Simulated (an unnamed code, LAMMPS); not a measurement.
**Charge trapping in amorphous 64SiO2-25Y2O3-11Al2O3 (mol %) (164 atoms)**

Aim: add and remove one electron in amorphous 64SiO2-25Y2O3-11Al2O3 (mol %) (164 atoms), with atoms held and relaxed, and read trapping energy and localisation.

Program: the unnamed code. Level of theory: Kohn-Sham DFT, LDA, PAW (set soft_2), plane waves. Results are calculated unless marked as measured.

### 1. The structure

The cell holds 164 atoms: 28 Si, 22 Y, 10 Al and 104 O. Cell: a = 13.250 Å, b = 13.250 Å, c = 13.250 Å, α = 90.0°, β = 90.0°, γ = 90.0°. 164 atoms (28 Si, 22 Er, 10 Al, 104 O) placed at random at 4.5 g/cm³, melted at 5000 K for 10 ps at fixed volume with the Morse and Coulomb pair potential with partial charges (Pedone, Malavasi, Menziani, Cormack and Segre, J. Phys. Chem. B 110, 11780 (2006)). Quenched from 5000 K to 300 K at 300 K/ps and fixed volume, held 10 ps at zero pressure, then minimised at fixed cell. Then Er was replaced by Y and the cell scaled by 1.01 (the potential has no terms for the new elements, so the cell is a start for a DFT relaxation).

What the set-up can't give: The quench rate of 300 K/ps is orders of magnitude faster than experiment, which tends to freeze in extra defects. The starting topology of bonds comes from the classical model, and needn't be the one that DFT or experiment would give. The Brillouin zone is sampled at Γ only, in a cell whose shortest periodic width is 13 Å.

### 2. Single point at the start

The forces at the start show how far the geometry lies from a minimum of this functional.

File input.yaml:

```yaml
crystal:
  lattice:
    - [13.2503, 0.0, 0.0]
    - [0.0, 13.2503, 0.0]
    - [0.0, 0.0, 13.2503]
  atoms:
    - { symbol: Si, position: [0.31948, 0.81984, 0.60563] }
    - { symbol: Si, position: [0.75154, 0.00861, 0.31622] }
    - { symbol: Si, position: [0.1096, 0.83758, 0.10274] }
    - { symbol: Si, position: [0.94552, 0.76516, 0.70432] }
    - { symbol: Si, position: [0.83696, 0.22436, 0.56524] }
    - { symbol: Si, position: [0.88123, 0.46083, 0.79848] }
    - { symbol: Si, position: [0.54414, 0.84006, 0.64377] }
    - { symbol: Si, position: [0.83716, 0.37264, 0.99289] }
    - { symbol: Si, position: [0.42161, 0.46722, 0.93632] }
    - { symbol: Si, position: [0.50803, 0.52882, 0.58368] }
    - { symbol: Si, position: [0.0261, 0.97023, 0.60757] }
    - { symbol: Si, position: [0.14455, 0.06905, 0.11379] }
    - { symbol: Si, position: [0.30002, 0.99163, 0.2709] }
    - { symbol: Si, position: [0.044, 0.55571, 0.66468] }
    - { symbol: Si, position: [0.26745, 0.46262, 0.10775] }
    - { symbol: Si, position: [0.99902, 0.37694, 0.52152] }
    - { symbol: Si, position: [0.53365, 0.08152, 0.5925] }
    - { symbol: Si, position: [0.88228, 0.1366, 0.95938] }
    - { symbol: Si, position: [0.09159, 0.77951, 0.88518] }
    - { symbol: Si, position: [0.29826, 0.06883, 0.62628] }
    - { symbol: Si, position: [0.72625, 0.9972, 0.84503] }
    - { symbol: Si, position: [0.1983, 0.3422, 0.78759] }
    - { symbol: Si, position: [0.17026, 0.86401, 0.441] }
    - { symbol: Si, position: [0.37195, 0.50065, 0.32389] }
    - { symbol: Si, position: [0.49098, 0.00485, 0.37626] }
    - { symbol: Si, position: [0.81549, 0.39453, 0.21986] }
    - { symbol: Si, position: [0.51921, 0.19296, 0.12602] }
    - { symbol: Si, position: [0.03298, 0.72205, 0.30388] }
    - { symbol: "Y", position: [0.71856, 0.23872, 0.75688] }
    - { symbol: "Y", position: [0.7716, 0.93324, 0.57582] }
    - { symbol: "Y", position: [0.61999, 0.55814, 0.82564] }
    - { symbol: "Y", position: [0.54367, 0.74337, 0.40554] }
    [... 126 atom lines left out ...]
    - { symbol: O, position: [0.84081, 0.79783, 0.51419] }
    - { symbol: O, position: [0.40727, 0.55302, 0.85444] }
    - { symbol: O, position: [0.13008, 0.31943, 0.26236] }
    - { symbol: O, position: [0.9879, 0.52195, 0.7745] }
    - { symbol: O, position: [0.43664, 0.59598, 0.28594] }
    - { symbol: O, position: [0.56993, 0.27749, 0.05139] }
kpoints:
  mp_grid: { grid: [1, 1, 1] }
hamiltonian:
  xc: lda
scf:
  occupations: { method: fixed }
output:
  forces: true
```

Command:

```bash
> dft run input.yaml --threads 8 --pin off --max-ram 15872MiB --backend cpu --events-out ev --progress --plain --runs-dir out
```

Numbers of over 12 decimals in the logs are rounded to 6 here.

Output:

```text
[...]
Pseudopotentials: kind: paw
Pseudopotential: Si, paw, valence charge 4, recommended cutoff 420 eV (normal), Si.paw
Pseudopotential: Y, paw, valence charge 11, recommended cutoff 420 eV (normal), Y.paw
Pseudopotential: Al, paw, valence charge 3, recommended cutoff 420 eV (normal), Al.paw
Pseudopotential: O, paw, valence charge 6, recommended cutoff 420 eV (normal), O.paw
[... 3 lines on functional and potentials left out ...]
Crystal: 164 atoms, lattice volume = 2326.361 Å³
Basis set: ecut = 420 eV, 45553 PW (Γ)
Bands: 668, of which v1, the nominal top of the filled ones, is band 504 counted from 1 (503 counted from 0)
Symmetry: 1 space group operations
Space group: P1 (ITA 1), of the structure as read, at distance tolerance 1.3e-4 Å
k-points: 1
[... 13 lines on functional and potentials left out ...]
Initial density: superposition of atomic densities (neutral atoms: chi_scale 0, normalization atom), corrected by the library's trained network
Initial wavefunctions: pseudopotential atomic-orbital guess
[...]
SCF iter   1: F=—  HF=-162554.341755 eV  |F-HF|=—  |Δ(HF+E_count)|=         —  Δρ=1.41e-2  dr2=4.43e0  ethr=1.77e-3  ⟨swp⟩=5.0  Hψ=2169  notcnv=0  defer=161
preconditioner: auto → Resta (q_TF=auto, 2.373 Å⁻¹)  ε∞=3.5  [insulator: Δε(μ)=2.450 eV  Ē_g=14.989 eV  n_scr=514 (ndim 8)  ℏωp=23.9 eV  f_vac=0.116  ε∞_Penn≈3.5]
SCF iter   2: F=—  HF=-162553.183912 eV  |F-HF|=—  |Δ(HF+E_count)|=    1.16e0  Δρ=4.64e-3  dr2=2.23e-1  ethr=4.39e-4  ⟨swp⟩=2.0  Hψ=1020  notcnv=0  defer=162
SCF iter   3: F=—  HF=-162553.129135 eV  |F-HF|=—  |Δ(HF+E_count)|=   5.48e-2  Δρ=1.91e-3  dr2=5.92e-2  ethr=2.22e-5  ⟨swp⟩=3.0  Hψ=887  notcnv=0  defer=158
automatic band count: iteration 3 solves 664 bands in place of 668: the levels show a gap, and the empty bands left out lie too high to hold charge; the band table lists the bands solved (type scf.n_extra_bands for more)
SCF iter   4: F=—  HF=-162553.119114 eV  |F-HF|=—  |Δ(HF+E_count)|=   1.00e-2  Δρ=1.15e-3  dr2=2.76e-2  ethr=5.87e-6  ⟨swp⟩=3.0  Hψ=848  notcnv=0  defer=158
SCF iter   5: F=—  HF=-162553.112850 eV  |F-HF|=—  |Δ(HF+E_count)|=   6.26e-3  Δρ=1.97e-4  dr2=1.23e-3  ethr=2.74e-6  ⟨swp⟩=2.0  Hψ=847  notcnv=0  defer=158
[...]
SCF iter  10: F=—  HF=-162553.113556 eV  |F-HF|=—  |Δ(HF+E_count)|=   3.61e-7  Δρ=3.53e-6  dr2=2.83e-7  ethr=9.61e-11  ⟨swp⟩=2.0  Hψ=858  notcnv=0  defer=157
SCF iter  11: F=-162553.113556 eV  HF=-162553.113556 eV  |F-HF|=3.78e-10  |Δ(HF+E_count)|=   9.23e-9  Δρ=1.38e-6  dr2=5.01e-8  ethr=9.92e-12  ⟨swp⟩=4.0  Hψ=1964  notcnv=0
SCF 1 converged in 11 iterations: F = -162553.113556 eV  dr2 = 5.01e-8
[...]
SCF converged after 11 iterations
Free energy (F): -162553.113556 eV
Harris-Foulkes:  -162553.113556 eV  (|F-HF|=3.78e-10)
Internal energy: -162553.113556 eV  (E = F + TS)
E sigma→0 (E₀):  -162553.113556 eV
Fermi energy:    5.126798 eV
--- Per-component energies (eV) ---
[...]
Σ components = -162553.113556   (vs F -162553.113556, Δ=0.00e0)
--- Forces (eV/Å), atoms counted from 1 ---
  atom   1  Si    -0.07079364     2.34165357     0.23981682
  atom   2  Si     0.63689357     1.27338906     0.50225848
  atom   3  Si     1.73760524     1.37811274    -0.29058150
  atom   4  Si     0.69600008    -1.11705674     1.16672792
[...]
atom 164  O      0.18425302     0.22740022     0.34601437
  max |Σ_I F_I| component: 1.39e-4 eV/Å
```

Run time: 26 s. Hardware: 8 threads of Arm Neoverse V1, shared host; peak memory 3.3 GiB; 3.3 min of CPU time.

The column dr2 measures how far the density is from self-consistency, as an energy; F and HF (Harris–Foulkes) agree once it is small.

The r.m.s. force at the start is 0.68 eV/Å.

### 3. Relaxation

With the cell held, the atoms are moved downhill towards a nearby minimum.

File input.yaml:

```yaml
crystal:
  lattice:
    - [13.2503, 0.0, 0.0]
    - [0.0, 13.2503, 0.0]
    - [0.0, 0.0, 13.2503]
  atoms:
    [... the 164 atom lines of step 2 ...]
kpoints:
  mp_grid: { grid: [1, 1, 1] }
hamiltonian:
  xc: lda
scf:
  occupations: { method: fixed }
output:
  forces: true
relax:
  f_tol: 0.05
  max_steps: 120
```

Output:

```text
[...]
Crystal: 164 atoms, lattice volume = 2326.361 Å³
Basis set: ecut = 420 eV, 45553 PW (Γ)
Bands: 668, of which v1, the nominal top of the filled ones, is band 504 counted from 1 (503 counted from 0)
Symmetry: 1 space group operations
[...]
k-points: 1
[...]
SCF iter   1: F=—  HF=-162554.341756 eV  |F-HF|=—  |Δ(HF+E_count)|=         —  Δρ=1.41e-2  dr2=4.43e0  ethr=1.77e-3  ⟨swp⟩=5.0  Hψ=2169  notcnv=0  defer=161
[...]
SCF iter   7: F=-162553.113547 eV  HF=-162553.113550 eV  |F-HF|=2.93e-6  |Δ(HF+E_count)|=   1.03e-5  Δρ=3.21e-5  dr2=2.86e-5  ethr=6.20e-9  ⟨swp⟩=2.0  Hψ=2023  notcnv=0
SCF 1 converged in 7 iterations: F = -162553.113547 eV  dr2 = 2.86e-5
[...]
relax step   1: F+E_penalty+E_count = -162553.11354659 eV  Δ(F+E_penalty+E_count) = +0.000e0 eV  max|allowed force component| = 2.341e0 eV/Å  Δτ_max = 0.0000 Å  (7 SCF iters, dr2 threshold 6.25e-5 eV, accepted)
[... from here on, the SCF cycles and remarks between the steps are left out ...]
relax step   2: F+E_penalty+E_count = -162556.59176293 eV  Δ(F+E_penalty+E_count) = -3.478e0 eV  max|allowed force component| = 1.498e0 eV/Å  Δτ_max = 0.1950 Å  (7 SCF iters, dr2 threshold 1.00e-4 eV, accepted)
relax step   3: F+E_penalty+E_count = -162557.90724727 eV  Δ(F+E_penalty+E_count) = -1.315e0 eV  max|allowed force component| = 8.064e-1 eV/Å  Δτ_max = 0.1373 Å  (7 SCF iters, dr2 threshold 1.00e-4 eV, accepted)
relax step   4: F+E_penalty+E_count = -162558.59612784 eV  Δ(F+E_penalty+E_count) = -6.889e-1 eV  max|allowed force component| = 3.556e-1 eV/Å  Δτ_max = 0.2000 Å  (7 SCF iters, dr2 threshold 1.00e-4 eV, accepted)
relax step   5: F+E_penalty+E_count = -162558.81422023 eV  Δ(F+E_penalty+E_count) = -2.181e-1 eV  max|allowed force component| = 1.600e-1 eV/Å  Δτ_max = 0.2000 Å  (8 SCF iters, dr2 threshold 2.46e-5 eV, accepted)
relax step   6: F+E_penalty+E_count = -162558.83862058 eV  Δ(F+E_penalty+E_count) = -2.440e-2 eV  max|allowed force component| = 1.831e-1 eV/Å  Δτ_max = 0.1582 Å  (8 SCF iters, dr2 threshold 4.98e-6 eV, accepted)
relax step   7: F+E_penalty+E_count = -162558.88033128 eV  Δ(F+E_penalty+E_count) = -4.171e-2 eV  max|allowed force component| = 9.870e-2 eV/Å  Δτ_max = 0.0881 Å  (7 SCF iters, dr2 threshold 6.79e-6 eV, accepted)
relax step   8: F+E_penalty+E_count = -162558.89917267 eV  Δ(F+E_penalty+E_count) = -1.884e-2 eV  max|allowed force component| = 5.430e-2 eV/Å  Δτ_max = 0.0811 Å  (7 SCF iters, dr2 threshold 2.83e-6 eV, accepted)
relax step   9: F+E_penalty+E_count = -162558.90092224 eV  Δ(F+E_penalty+E_count) = -1.750e-3 eV  max|allowed force component| = 9.446e-2 eV/Å  Δτ_max = 0.0238 Å  (8 SCF iters, accepted)
relax step  10: F+E_penalty+E_count = -162558.86546872 eV  Δ(F+E_penalty+E_count) = +3.545e-2 eV  max|allowed force component| = 2.224e-1 eV/Å  Δτ_max = 0.1870 Å  (8 SCF iters, dr2 threshold 2.70e-6 eV, rejected (line search))
relax step  11: F+E_penalty+E_count = -162558.90589888 eV  Δ(F+E_penalty+E_count) = -4.977e-3 eV  max|allowed force component| = 2.161e-2 eV/Å  Δτ_max = 0.0196 Å  (10 SCF iters, accepted)
SCF converged after 10 iterations
Free energy (F): -162558.905899 eV
[...]
Internal energy: -162558.905899 eV  (E = F + TS)
E sigma→0 (E₀):  -162558.905899 eV
Fermi energy:    4.672510 eV
[...]
Σ components = -162558.905899   (vs F -162558.905899, Δ=0.00e0)
--- Forces (eV/Å), atoms counted from 1 ---
  atom   1  Si     0.00999702     0.00137762    -0.00132843
  atom   2  Si     0.00804926     0.00266412     0.00842347
  atom   3  Si    -0.00019082     0.00119592     0.00048905
  atom   4  Si    -0.00445703     0.00292908    -0.00894491
[...]
atom 164  O     -0.00790484    -0.00273826    -0.00688290
  max |Σ_I F_I| component: 7.50e-5 eV/Å
--- Relaxed structure (11 steps of the walk, 10 accepted, 0 SCFs on fresh bases) ---
  F+E_penalty+E_count = -162558.90589888 eV   max|allowed force component| = 2.161e-2 eV/Å
  atoms:
    - { symbol: Si, position: [0.325049, 0.817567, 0.605998] }
    - { symbol: Si, position: [0.753895, 0.020954, 0.319563] }
    - { symbol: Si, position: [0.117614, 0.845589, 0.099600] }
    - { symbol: Si, position: [0.948551, 0.759991, 0.717958] }
[...]
- { symbol: O, position: [0.560896, 0.282596, 0.051924] }
```

It took 3.7 min on 8 threads; peak memory 3.3 GiB.

The relaxation converged after 11 steps, 5.79 eV below its start, with a largest force component of 0.022 eV/Å.

[end of part 1 of 4]

[Logs are printed without paths, hosts, clocks, repeated set-up lines and the standing remarks that a program may print on its own settings, such as how far it seeks lower states.]

[Hosts, paths, dates, database ids (printed as entryN), source tags and the programs' standing remarks are cut or masked in the printed files.]
